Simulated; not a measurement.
# ZnO (P6_3mc): the host for defect calculations, part 2 of 3

Aim: the runs on the perfect crystal ZnO (P6_3mc) that a defect calculation needs first.

Plane-wave PAW DFT, r2SCAN; relaxation of the host's cell and atoms; PAW set soft_1 (the session's first sound run).

So far. Step 3 (Dielectric tensors of the host): The principal values of the electronic dielectric tensor are 5.30, 5.30 and 5.34. The principal values of the static dielectric tensor are 10.11, 10.11 and 10.97.

## (4) Defect free supercell relaxed in its symmetry

This cell, the one that will hold the defects, is built from the relaxed host. Its coarser k-points can move the atoms a little, so it is relaxed from the symmetric sites, as the reference for the test of stability.

This step: plane-wave PAW DFT, r2SCAN; relaxation of the defect-free supercell in its symmetry; PAW set soft_1.

System of this step: ZnO (P6_3mc). The cell holds 72 atoms: 36 Zn and 36 O. Cell: a = 9.705 Å, b = 9.705 Å, c = 10.424 Å, α = 90.0°, β = 90.0°, γ = 120.0°.

Input file pristine.symmetric/input.yaml:

```yaml
crystal:
  lattice:
    - [9.7046860791, 0.0, 0.0]
    - [-4.8523430396, 8.4045046803, 0.0]
    - [0.0, 0.0, 10.4244164997]
  atoms:
    - { symbol: Zn, position: [0.2222222222, 0.1111111111, 0.2502087556] }
    - { symbol: Zn, position: [0.1111111111, 0.2222222222, 0.0002087556] }
    - { symbol: O, position: [0.2222222222, 0.1111111111, 0.4399462444] }
    - { symbol: O, position: [0.1111111111, 0.2222222222, 0.1899462443] }
    - { symbol: Zn, position: [0.2222222222, 0.1111111111, 0.7502087556] }
    - { symbol: Zn, position: [0.1111111111, 0.2222222222, 0.5002087556] }
    - { symbol: O, position: [0.2222222222, 0.1111111111, 0.9399462444] }
    - { symbol: O, position: [0.1111111111, 0.2222222222, 0.6899462444] }
    - { symbol: Zn, position: [0.2222222222, 0.4444444444, 0.2502087556] }
    - { symbol: Zn, position: [0.1111111111, 0.5555555556, 0.0002087556] }
    - { symbol: O, position: [0.2222222222, 0.4444444444, 0.4399462444] }
    - { symbol: O, position: [0.1111111111, 0.5555555556, 0.1899462443] }
    - { symbol: Zn, position: [0.2222222222, 0.4444444444, 0.7502087556] }
    - { symbol: Zn, position: [0.1111111111, 0.5555555556, 0.5002087556] }
    - { symbol: O, position: [0.2222222222, 0.4444444444, 0.9399462444] }
    - { symbol: O, position: [0.1111111111, 0.5555555556, 0.6899462444] }
    - { symbol: Zn, position: [0.2222222222, 0.7777777778, 0.2502087556] }
    - { symbol: Zn, position: [0.1111111111, 0.8888888889, 0.0002087556] }
    - { symbol: O, position: [0.2222222222, 0.7777777778, 0.4399462444] }
    - { symbol: O, position: [0.1111111111, 0.8888888889, 0.1899462443] }
    - { symbol: Zn, position: [0.2222222222, 0.7777777778, 0.7502087556] }
    - { symbol: Zn, position: [0.1111111111, 0.8888888889, 0.5002087556] }
    - { symbol: O, position: [0.2222222222, 0.7777777778, 0.9399462444] }
    - { symbol: O, position: [0.1111111111, 0.8888888889, 0.6899462444] }
    - { symbol: Zn, position: [0.5555555556, 0.1111111111, 0.2502087556] }
    - { symbol: Zn, position: [0.4444444444, 0.2222222222, 0.0002087556] }
    - { symbol: O, position: [0.5555555556, 0.1111111111, 0.4399462444] }
    - { symbol: O, position: [0.4444444444, 0.2222222222, 0.1899462443] }
    - { symbol: Zn, position: [0.5555555556, 0.1111111111, 0.7502087556] }
    - { symbol: Zn, position: [0.4444444444, 0.2222222222, 0.5002087556] }
    - { symbol: O, position: [0.5555555556, 0.1111111111, 0.9399462444] }
    - { symbol: O, position: [0.4444444444, 0.2222222222, 0.6899462444] }
    - { symbol: Zn, position: [0.5555555556, 0.4444444444, 0.2502087556] }
    - { symbol: Zn, position: [0.4444444444, 0.5555555556, 0.0002087556] }
    - { symbol: O, position: [0.5555555556, 0.4444444444, 0.4399462444] }
    - { symbol: O, position: [0.4444444444, 0.5555555556, 0.1899462443] }
    - { symbol: Zn, position: [0.5555555556, 0.4444444444, 0.7502087556] }
    - { symbol: Zn, position: [0.4444444444, 0.5555555556, 0.5002087556] }
    - { symbol: O, position: [0.5555555556, 0.4444444444, 0.9399462444] }
    - { symbol: O, position: [0.4444444444, 0.5555555556, 0.6899462444] }
    - { symbol: Zn, position: [0.5555555556, 0.7777777778, 0.2502087556] }
    - { symbol: Zn, position: [0.4444444444, 0.8888888889, 0.0002087556] }
    - { symbol: O, position: [0.5555555556, 0.7777777778, 0.4399462444] }
    - { symbol: O, position: [0.4444444444, 0.8888888889, 0.1899462443] }
    - { symbol: Zn, position: [0.5555555556, 0.7777777778, 0.7502087556] }
    - { symbol: Zn, position: [0.4444444444, 0.8888888889, 0.5002087556] }
    - { symbol: O, position: [0.5555555556, 0.7777777778, 0.9399462444] }
    - { symbol: O, position: [0.4444444444, 0.8888888889, 0.6899462444] }
    - { symbol: Zn, position: [0.8888888889, 0.1111111111, 0.2502087556] }
    - { symbol: Zn, position: [0.7777777778, 0.2222222222, 0.0002087556] }
    - { symbol: O, position: [0.8888888889, 0.1111111111, 0.4399462444] }
    - { symbol: O, position: [0.7777777778, 0.2222222222, 0.1899462443] }
    - { symbol: Zn, position: [0.8888888889, 0.1111111111, 0.7502087556] }
    - { symbol: Zn, position: [0.7777777778, 0.2222222222, 0.5002087556] }
    - { symbol: O, position: [0.8888888889, 0.1111111111, 0.9399462444] }
    - { symbol: O, position: [0.7777777778, 0.2222222222, 0.6899462444] }
    - { symbol: Zn, position: [0.8888888889, 0.4444444444, 0.2502087556] }
    - { symbol: Zn, position: [0.7777777778, 0.5555555556, 0.0002087556] }
    - { symbol: O, position: [0.8888888889, 0.4444444444, 0.4399462444] }
    - { symbol: O, position: [0.7777777778, 0.5555555556, 0.1899462443] }
    - { symbol: Zn, position: [0.8888888889, 0.4444444444, 0.7502087556] }
    - { symbol: Zn, position: [0.7777777778, 0.5555555556, 0.5002087556] }
    - { symbol: O, position: [0.8888888889, 0.4444444444, 0.9399462444] }
    - { symbol: O, position: [0.7777777778, 0.5555555556, 0.6899462444] }
    - { symbol: Zn, position: [0.8888888889, 0.7777777778, 0.2502087556] }
    - { symbol: Zn, position: [0.7777777778, 0.8888888889, 0.0002087556] }
    - { symbol: O, position: [0.8888888889, 0.7777777778, 0.4399462444] }
    - { symbol: O, position: [0.7777777778, 0.8888888889, 0.1899462443] }
    - { symbol: Zn, position: [0.8888888889, 0.7777777778, 0.7502087556] }
    - { symbol: Zn, position: [0.7777777778, 0.8888888889, 0.5002087556] }
    - { symbol: O, position: [0.8888888889, 0.7777777778, 0.9399462444] }
    - { symbol: O, position: [0.7777777778, 0.8888888889, 0.6899462444] }
basis:
  ecutwfc: 500
  xc_grid: 2
hamiltonian:
  xc: r2scan
  pseudopotentials: { kind: paw, paw: { folder: soft_1 } }
kpoints:
  mp_grid: { grid: [1, 1, 1] }
scf:
  occupations: { method: fermi_dirac, width: 0.01 }
  max_iter: 100
  lower_state_search: "off"
output:
  forces: true
relax:
  f_tol: 0.015
  max_steps: 60
  escape_saddle: false
checkpoint:
  write: "../pristine.symmetric.run"
  compress: false
  write_wavefunctions: false
  write_every: 100000
```

Run with:

```
$ dft run input.yaml --threads 32 --pin off --max-ram 84787MiB --backend cuda --events-out ev --progress --plain --runs-dir out --max-vram 78GiB
```

Numbers of over 12 decimals in the logs are rounded to 6 here.

What it wrote:

```text
[...]
device memory: the entry about to start is reckoned to put 3.9 GiB on a device that reports 165.3 GiB free (of which the cap on the GPU budget leaves the run 78.0 GiB)
GPU FFT provider: cuFFT
GPU libraries: cuBLAS 13.8.1, cuFFT 12.4.0, cuSOLVER 12.3.2
GPU matrix products: emulated (plane waves: as basis.precision tells), large ones in fixed point in workspaces of 1.00 GiB
Crystal: 72 atoms, lattice volume = 850.248 Å³
Basis set: ecut = 500 eV, 21561 PW (Γ), exchange–correlation on 144×144×160 points (8 copies of the dense FFT grid, shifted against one another)
Bands: 396, of which v1, the nominal top of the filled ones, is band 324 counted from 1 (323 counted from 0)
Symmetry: 216 space group operations
[...]
k-points: 1
[...]
GPU buffer pool allocated for 414720 grid points (all kernels)
GPU transforms: local potential and band sums: pruned to the plane-wave sphere, on 72×72×80
[...]
SCF iter   1: F=-140183.271781 eV  HF=-140233.383484 eV  |Δ(HF+E_count)|=         —  Δρ=1.25e-1  dr2=6.94e1  dr2_τ=1.73e0  Hψ=1573
[...]
SCF iter   3: F=-140214.532046 eV  HF=-140215.388683 eV  |Δ(HF+E_count)|=   7.22e-1  Δρ=2.17e-2  dr2=3.17e0  dr2_τ=7.28e-2  Hψ=733
automatic band count: iteration 3 solves 375 bands in place of 396: the levels show a gap, and the empty bands left out lie too high to hold charge; the band table lists the bands solved (type scf.n_extra_bands for more)
SCF iter   4: F=-140215.535291 eV  HF=-140215.387920 eV  |Δ(HF+E_count)|=   7.63e-4  Δρ=8.27e-3  dr2=2.79e-1  dr2_τ=1.07e-2  Hψ=634
[...]
SCF iter   9: F=-140215.578343 eV  HF=-140215.578343 eV  |Δ(HF+E_count)|=   4.20e-6  Δρ=8.33e-6  dr2=4.45e-7  dr2_τ=2.15e-8  Hψ=1293
SCF 1 converged in 9 iterations: F = -140215.578343 eV  dr2 = 4.45e-7
[...]
relax step   1: F+E_penalty+E_count = -140215.57834341 eV  Δ(F+E_penalty+E_count) = +0.000e0 eV  max|allowed force component| = 1.324e-2 eV/Å  Δτ_max = 0.0000 Å  (9 SCF iters, dr2 threshold 5.63e-6 eV, accepted)
[...]
SCF iter   3: F=-140215.578344 eV  HF=-140215.578344 eV  |Δ(HF+E_count)|=   5.35e-8  Δρ=2.59e-6  dr2=4.61e-8  dr2_τ=1.65e-9  Hψ=1006
SCF 2 converged in 3 iterations: F = -140215.578344 eV  dr2 = 4.61e-8
relax step   2: F+E_penalty+E_count = -140215.57834351 eV  Δ(F+E_penalty+E_count) = -9.767e-8 eV  max|allowed force component| = 1.325e-2 eV/Å  Δτ_max = 0.0000 Å  (3 SCF iters, accepted)
[...]
SCF iter   2: F=-140215.578344 eV  HF=-140215.578344 eV  |Δ(HF+E_count)|=   4.39e-9  Δρ=1.18e-6  dr2=1.52e-8  dr2_τ=4.22e-10  Hψ=1012
SCF 3 converged in 2 iterations: F = -140215.578344 eV  dr2 = 1.52e-8
SCF converged after 2 iterations
Free energy (F): -140215.578344 eV
[...]
Internal energy: -140215.578344 eV  (E = F + TS)
E sigma→0 (E₀):  -140215.578344 eV
Fermi energy:    7.568908 eV
[...]
--- Forces (eV/Å), atoms counted from 1 ---
  atom   1  Zn    -0.00000000     0.00000000     0.01351164
  atom   2  Zn     0.00000000    -0.00000000     0.01351164
  atom   3  O     -0.00000000     0.00000000    -0.01299388
  atom   4  O      0.00000000    -0.00000000    -0.01299388
  atom   5  Zn    -0.00000000     0.00000000     0.01351164
  atom   6  Zn     0.00000000    -0.00000000     0.01351164
  [... 66 more lines of this table ...]
  max |Σ_I F_I| component: 1.86e-2 eV/Å
--- Relaxed structure (2 steps of the walk, 2 accepted, 0 SCFs on fresh bases) ---
  F+E_penalty+E_count = -140215.57834351 eV   max|allowed force component| = 1.325e-2 eV/Å
  atoms:
    - { symbol: Zn, position: [0.222222, 0.111111, 0.2502087556] }
    - { symbol: Zn, position: [0.111111, 0.222222, 0.000209] }
    - { symbol: O, position: [0.222222, 0.111111, 0.439946] }
    - { symbol: O, position: [0.111111, 0.222222, 0.189946] }
    - { symbol: Zn, position: [0.222222, 0.111111, 0.7502087556] }
    - { symbol: Zn, position: [0.111111, 0.222222, 0.5002087556] }
  [... 66 more lines of this table ...]
```

It took 2.3 s on 1 × NVIDIA GB200 with 32 threads of Arm Neoverse V2, shared host; peak memory 1.2 GiB; 6.3 s of CPU time.

No atom moved by 0.005 Å in the relaxation.

## (5) Defect free supercell relaxed from displaced atoms

This step: plane-wave PAW DFT, r2SCAN; relaxation of the defect-free supercell from random displacements, a test of the host's stability; PAW set soft_1.

pristine.rattled/input.yaml, as its differences from pristine.symmetric/input.yaml of step 4:

```diff
@@ -94,6 +94,6 @@
   f_tol: 0.015
-  max_steps: 60
-  escape_saddle: false
+  max_steps: 120
+  random_displacement: { amplitude: 0.06, seed: 588 }
 checkpoint:
-  write: "../pristine.symmetric.run"
+  write: "../pristine.rattled.run"
   compress: false
```

What it wrote:

```text
[...]
Crystal: 72 atoms, lattice volume = 850.248 Å³
Basis set: ecut = 500 eV, 21561 PW (Γ), exchange–correlation on 144×144×160 points (8 copies of the dense FFT grid, shifted against one another)
Bands: 396, of which v1, the nominal top of the filled ones, is band 324 counted from 1 (323 counted from 0)
Symmetry: 1 space group operations
k-points: 1
[...]
SCF iter   1: F=-140181.749017 eV  HF=-140231.647610 eV  |Δ(HF+E_count)|=         —  Δρ=1.24e-1  dr2=6.92e1  dr2_τ=1.77e0  Hψ=1578
[...]
SCF iter   3: F=-140212.928906 eV  HF=-140213.793291 eV  |Δ(HF+E_count)|=   6.87e-1  Δρ=2.17e-2  dr2=3.16e0  dr2_τ=7.28e-2  Hψ=733
[...]
SCF 1 converged in 10 iterations: F = -140213.974441 eV  dr2 = 2.01e-6
[...]
relax step   1: F+E_penalty+E_count = -140213.97444056 eV  Δ(F+E_penalty+E_count) = +0.000e0 eV  max|allowed force component| = 1.423e0 eV/Å  Δτ_max = 0.0000 Å  (10 SCF iters, dr2 threshold 5.63e-6 eV, accepted)
[...]
relax step   2: F+E_penalty+E_count = -140214.91140864 eV  Δ(F+E_penalty+E_count) = -9.370e-1 eV  max|allowed force component| = 8.181e-1 eV/Å  Δτ_max = 0.0359 Å  (6 SCF iters, dr2 threshold 1.00e-4 eV, accepted)
relax step   3: F+E_penalty+E_count = -140215.57807063 eV  Δ(F+E_penalty+E_count) = -6.667e-1 eV  max|allowed force component| = 1.588e-2 eV/Å  Δτ_max = 0.0549 Å  (7 SCF iters, dr2 threshold 4.18e-5 eV, accepted)
relax step   4: F+E_penalty+E_count = -140215.57807335 eV  Δ(F+E_penalty+E_count) = -2.720e-6 eV  max|allowed force component| = 1.641e-2 eV/Å  Δτ_max = 0.0000 Å  (5 SCF iters, accepted)
[...]
SCF iter   2: F=-140215.576102 eV  HF=-140215.576160 eV  |Δ(HF+E_count)|=   1.91e-3  Δρ=3.85e-4  dr2=4.70e-4  dr2_τ=1.34e-5  Hψ=769
[...]
SCF iter   7: F=-140215.578688 eV  HF=-140215.578688 eV  |Δ(HF+E_count)|=   2.25e-8  Δρ=1.02e-6  dr2=1.03e-8  dr2_τ=2.91e-10  Hψ=1315
SCF 5 converged in 7 iterations: F = -140215.578688 eV  dr2 = 1.03e-8
[...]
relax step   5: F+E_penalty+E_count = -140215.57868791 eV  Δ(F+E_penalty+E_count) = -6.146e-4 eV  max|allowed force component| = 5.452e-4 eV/Å  Δτ_max = 0.0063 Å  (7 SCF iters, accepted)
[...]
SCF iter   1: F=-140215.578688 eV  HF=-140215.578688 eV  |Δ(HF+E_count)|=         —  Δρ=1.02e-6  dr2=1.03e-8  dr2_τ=2.90e-10  Hψ=1449
[...]
SCF iter   2: F=-140215.578688 eV  HF=-140215.578688 eV  |Δ(HF+E_count)|=  5.24e-10  Δρ=6.14e-7  dr2=4.52e-9  dr2_τ=6.88e-11  Hψ=724
SCF 6 converged in 2 iterations: F = -140215.578688 eV  dr2 = 4.52e-9
SCF converged after 2 iterations
Free energy (F): -140215.578688 eV
[...]
Internal energy: -140215.578688 eV  (E = F + TS)
E sigma→0 (E₀):  -140215.578688 eV
Fermi energy:    7.568313 eV
[...]
--- Forces (eV/Å), atoms counted from 1 ---
  atom   1  Zn     0.00020903    -0.00011468     0.00051270
  atom   2  Zn     0.00018162    -0.00033549     0.00056680
  atom   3  O      0.00027689     0.00000122     0.00034311
  atom   4  O      0.00018501     0.00013904     0.00073568
  atom   5  Zn     0.00012632    -0.00034341     0.00059249
  atom   6  Zn     0.00046507     0.00015701     0.00056762
  [... 66 more lines of this table ...]
  max |Σ_I F_I| component: 3.89e-2 eV/Å
--- Relaxed structure (5 steps of the walk, 5 accepted, 0 SCFs on fresh bases) ---
  F+E_penalty+E_count = -140215.57868791 eV   max|allowed force component| = 5.452e-4 eV/Å
  atoms:
    - { symbol: Zn, position: [0.221604, 0.110836, 0.249913] }
    - { symbol: Zn, position: [0.110499, 0.221961, -9.517414192269078e-5] }
    - { symbol: O, position: [0.221587, 0.110829, 0.439456] }
    - { symbol: O, position: [0.110479, 0.221927, 0.189448] }
    - { symbol: Zn, position: [0.221619, 0.110860, 0.749906] }
    - { symbol: Zn, position: [0.110447, 0.221915, 0.499912] }
  [... 66 more lines of this table ...]
```

The job ended after 4.5 s (1 × NVIDIA GB200 with 32 threads; peak memory 1.1 GiB; 14 s of CPU time).

The steps of the relaxation:

```csv
step,energy less that of the first step (eV),largest force component (eV/Å)
1,0.0000,1.4231
2,-0.9370,0.8181
3,-1.6036,0.0159
4,-1.6036,0.0164
5,-1.6042,0.0005
```

The relaxation ends 22 meV an atom lower than the displaced start, with a largest force component of 5.5e-4 eV/Å.

## (6) Host on a dense mesh

This step: plane-wave PAW DFT, r2SCAN; single point of the defect-free host, a test of the k-point sampling; PAW set soft_1.

System of this step: ZnO (P6_3mc). It takes space group P6_3mc (No. 186, hexagonal). The conventional cell has a = 3.235 Å, b = 3.235 Å, c = 5.212 Å, α = 90.00°, β = 90.00°, γ = 120.00°. Zn has 4 O at 1.97 to 1.98 Å nearest. Nearest to O lie 4 Zn at 1.97 to 1.98 Å. Farther neighbours and most contacts between anions are not listed.

Input file dense/input.yaml:

```yaml
crystal:
  lattice:
    - [3.2348953597, 0.0, 0.0]
    - [-1.6174476799, 2.8015015601, 0.0]
    - [0.0, 0.0, 5.2122082498]
  atoms:
    - { symbol: Zn, position: [0.6666666667, 0.3333333333, 0.5004175113] }
    - { symbol: Zn, position: [0.3333333333, 0.6666666667, 0.0004175113] }
    - { symbol: O, position: [0.6666666667, 0.3333333333, 0.8798924887] }
    - { symbol: O, position: [0.3333333333, 0.6666666667, 0.3798924887] }
basis:
  ecutwfc: 500
  xc_grid: 2
hamiltonian:
  xc: r2scan
  pseudopotentials: { kind: paw, paw: { folder: soft_1 } }
kpoints:
  mp_grid: { grid: [10, 10, 6] }
scf:
  occupations: { method: fermi_dirac, width: 0.01 }
  max_iter: 100
  lower_state_search: "off"
checkpoint:
  write: "../dense.run"
  compress: false
  write_wavefunctions: false
  write_every: 100000
```

What it wrote:

```text
[...]
GPU FFT provider: cuFFT
GPU libraries: cuBLAS 13.8.1, cuFFT 12.4.0, cuSOLVER 12.3.2
[...]
Crystal: 4 atoms, lattice volume = 47.236 Å³
Basis set: ecut = 500 eV, 1165 PW (Γ), exchange–correlation on 48×48×80 points (8 copies of the dense FFT grid, shifted against one another)
Bands: 22, of which v1, the nominal top of the filled ones, is band 18 counted from 1 (17 counted from 0)
Symmetry: 12 space group operations
[...]
k-points: 56 of 600 (time reversal used)
[...]
GPU buffer pool allocated for 23040 grid points (all kernels)
[...]
SCF iter   1: F=-7788.065179 eV  HF=-7790.851699 eV  |Δ(HF+E_count)|=         —  Δρ=1.24e-1  dr2=3.82e0  dr2_τ=8.82e-2  Hψ=6256
[...]
SCF iter   9: F=-7789.864841 eV  HF=-7789.864841 eV  |Δ(HF+E_count)|=   2.05e-7  Δρ=6.57e-6  dr2=1.73e-8  dr2_τ=8.48e-10  Hψ=3317
SCF 1 converged in 9 iterations: F = -7789.864841 eV  dr2 = 1.73e-8
[...]
SCF converged after 9 iterations
Free energy (F): -7789.864841 eV
[...]
Internal energy: -7789.864841 eV  (E = F + TS)
E sigma→0 (E₀):  -7789.864841 eV
Fermi energy:    7.539017 eV
[...]
```

The job ended after 1.3 s (1 × NVIDIA GB200 with 32 threads; peak memory 0.93 GiB).

## (7) Defect free supercell at the zone centre

The supercell is run at the zone centre, to see how far that sampling misses the dense mesh.

System of this step: ZnO (P6_3mc). The cell holds 72 atoms: 36 Zn and 36 O. Its edges and angles: a = 9.705 Å, b = 9.705 Å, c = 10.424 Å, α = 90.0°, β = 90.0°, γ = 120.0°.

pristine.sampling_gamma/input.yaml, as its differences from pristine.rattled/input.yaml of step 5:

```diff
@@ -90,10 +90,4 @@
   lower_state_search: "off"
-output:
-  forces: true
-relax:
-  f_tol: 0.015
-  max_steps: 120
-  random_displacement: { amplitude: 0.06, seed: 588 }
 checkpoint:
-  write: "../pristine.rattled.run"
+  write: "../pristine.sampling_gamma.run"
   compress: false
```

What it wrote:

```text
[...]
GPU FFT provider: cuFFT
GPU libraries: cuBLAS 13.8.1, cuFFT 12.4.0, cuSOLVER 12.3.2
[...]
Crystal: 72 atoms, lattice volume = 850.248 Å³
Basis set: ecut = 500 eV, 21561 PW (Γ), exchange–correlation on 144×144×160 points (8 copies of the dense FFT grid, shifted against one another)
Bands: 396, of which v1, the nominal top of the filled ones, is band 324 counted from 1 (323 counted from 0)
Symmetry: 216 space group operations
[...]
k-points: 1
[...]
GPU buffer pool allocated for 414720 grid points (all kernels)
[...]
SCF iter   1: F=-140183.271652 eV  HF=-140233.383517 eV  |Δ(HF+E_count)|=         —  Δρ=1.25e-1  dr2=6.94e1  dr2_τ=1.73e0  Hψ=1573
[...]
SCF iter  10: F=-140215.578344 eV  HF=-140215.578344 eV  |Δ(HF+E_count)|=   9.29e-8  Δρ=1.12e-6  dr2=1.24e-8  dr2_τ=5.76e-10  Hψ=991
SCF 1 converged in 10 iterations: F = -140215.578344 eV  dr2 = 1.24e-8
[...]
SCF converged after 10 iterations
Free energy (F): -140215.578344 eV
[...]
Internal energy: -140215.578344 eV  (E = F + TS)
E sigma→0 (E₀):  -140215.578344 eV
Fermi energy:    7.568913 eV
[...]
```

Elapsed: 1.3 s, on 1 × NVIDIA GB200 with 32 threads; peak memory 1.1 GiB.

(Part 2 of 3 ends here.)

[Logs are printed without paths, hosts, clocks, repeated set-up lines and the standing remarks that a program may print on its own settings, such as how far it seeks lower states.]

[Hosts, paths, dates, database ids (printed as entryN), source tags and the programs' standing remarks are cut or masked in the printed files.]

[Runs of the host that timed out are not shown.]

[For some hosts the program warned that the k-mesh of the response run may be too coarse for force constants and the static dielectric constant; such warnings are not always shown.]

[The program warned that the k-mesh of a response run behind this text may be too coarse: force constants, and the static dielectric constant and all else formed from them, are not shown converged.]
